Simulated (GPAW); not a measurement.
An input for GPAW 26.7.0 (Ga2S3 (Cc)):

```python
import json
import numpy as np
from gpaw.mpi import world
from gpaw import GPAW

path = [[0.000000, 0.000000, 0.000000],
    [-0.045400, 0.045400, 0.000000],
    [-0.090800, 0.090800, 0.000000],
    [-0.136200, 0.136200, 0.000000],
    [-0.181600, 0.181600, 0.000000],
    [-0.227001, 0.227001, 0.000000],
    [-0.272401, 0.272401, 0.000000],
    [-0.317801, 0.317801, 0.000000],
    [-0.363201, 0.363201, 0.000000],
    [-0.636799, -0.363201, 0.000000],
    [-0.619699, -0.380301, 0.000000],
    [-0.602599, -0.397401, 0.000000],
    [-0.585499, -0.414501, 0.000000],
    [-0.568400, -0.431600, 0.000000],
    [-0.551300, -0.448700, 0.000000],
    [-0.534200, -0.465800, 0.000000],
    [-0.517100, -0.482900, 0.000000],
    [-0.500000, -0.500000, 0.000000],
    [-0.437500, -0.437500, 0.000000],
    [-0.375000, -0.375000, 0.000000],
    [-0.312500, -0.312500, 0.000000],
    [-0.250000, -0.250000, 0.000000],
    [-0.187500, -0.187500, 0.000000],
    [-0.125000, -0.125000, 0.000000],
    [-0.062500, -0.062500, 0.000000],
    [0.000000, 0.000000, 0.000000],
    [-0.062500, -0.062500, 0.062500],
    [-0.125000, -0.125000, 0.125000],
    [-0.187500, -0.187500, 0.187500],
    [-0.250000, -0.250000, 0.250000],
    [-0.312500, -0.312500, 0.312500],
    [-0.375000, -0.375000, 0.375000],
    [-0.437500, -0.437500, 0.437500],
    [-0.500000, -0.500000, 0.500000],
    [-0.528686, -0.471314, 0.500000],
    [-0.557372, -0.442628, 0.500000],
    [-0.586058, -0.413942, 0.500000],
    [-0.614744, -0.385256, 0.500000],
    [-0.643430, -0.356570, 0.500000],
    [-0.672115, -0.327885, 0.500000],
    [-0.700801, -0.299199, 0.500000],
    [-0.729487, -0.270513, 0.500000],
    [-0.270513, 0.270513, 0.500000],
    [-0.236699, 0.236699, 0.500000],
    [-0.202885, 0.202885, 0.500000],
    [-0.169070, 0.169070, 0.500000],
    [-0.135256, 0.135256, 0.500000],
    [-0.101442, 0.101442, 0.500000],
    [-0.067628, 0.067628, 0.500000],
    [-0.033814, 0.033814, 0.500000],
    [0.000000, 0.000000, 0.500000],
    [0.000000, 0.000000, 0.437500],
    [0.000000, 0.000000, 0.375000],
    [0.000000, 0.000000, 0.312500],
    [0.000000, 0.000000, 0.250000],
    [0.000000, 0.000000, 0.187500],
    [0.000000, 0.000000, 0.125000],
    [0.000000, 0.000000, 0.062500],
    [0.000000, 0.000000, 0.000000],
    [-0.500000, 0.000000, 0.500000],
    [-0.437500, 0.000000, 0.437500],
    [-0.375000, 0.000000, 0.375000],
    [-0.312500, 0.000000, 0.312500],
    [-0.250000, 0.000000, 0.250000],
    [-0.187500, 0.000000, 0.187500],
    [-0.125000, 0.000000, 0.125000],
    [-0.062500, 0.000000, 0.062500],
    [0.000000, 0.000000, 0.000000],
    [-0.062500, 0.000000, 0.000000],
    [-0.125000, 0.000000, 0.000000],
    [-0.187500, 0.000000, 0.000000],
    [-0.250000, 0.000000, 0.000000],
    [-0.312500, 0.000000, 0.000000],
    [-0.375000, 0.000000, 0.000000],
    [-0.437500, 0.000000, 0.000000],
    [-0.500000, 0.000000, -0.000000]]
calc = GPAW('gs.gpw').fixed_density(kpts=path,
    symmetry='off',
    nbands=34,
    convergence={'bands': 30},
    txt='bands.txt')
res = {}
kpts = calc.get_ibz_k_points()
res['kpts'] = kpts
res['eigenvalues'] = [calc.get_eigenvalues(kpt=k) for k in range(len(kpts))]
res['n_electrons'] = calc.get_number_of_electrons()

if world.rank == 0:
    with open('result.json', 'w') as f:
        json.dump(res, f, default=lambda x: x.tolist())
```

```sh
mpirun -n 8 gpaw python run.py
```

**Question.** How long will it take on 8 MPI ranks of Arm Neoverse V2, shared host, and how much memory?

It took 39 s; on shared hardware allow 20 s to 78 s. Peak host memory was 2.0 GiB.

[Paths, hosts, dates, memory and timing lines, banners, echoed tables and standing remarks are left out of the program output.]

[Logs are printed without paths, hosts, clocks, repeated set-up lines and the standing remarks that a program may print on its own settings, such as how far it seeks lower states.]

[Runs of the session that timed out or met a known fault of the program may be left out.]

[Hosts, paths, dates, database ids (printed as entryN), source tags and the programs' standing remarks are cut or masked in the printed files.]
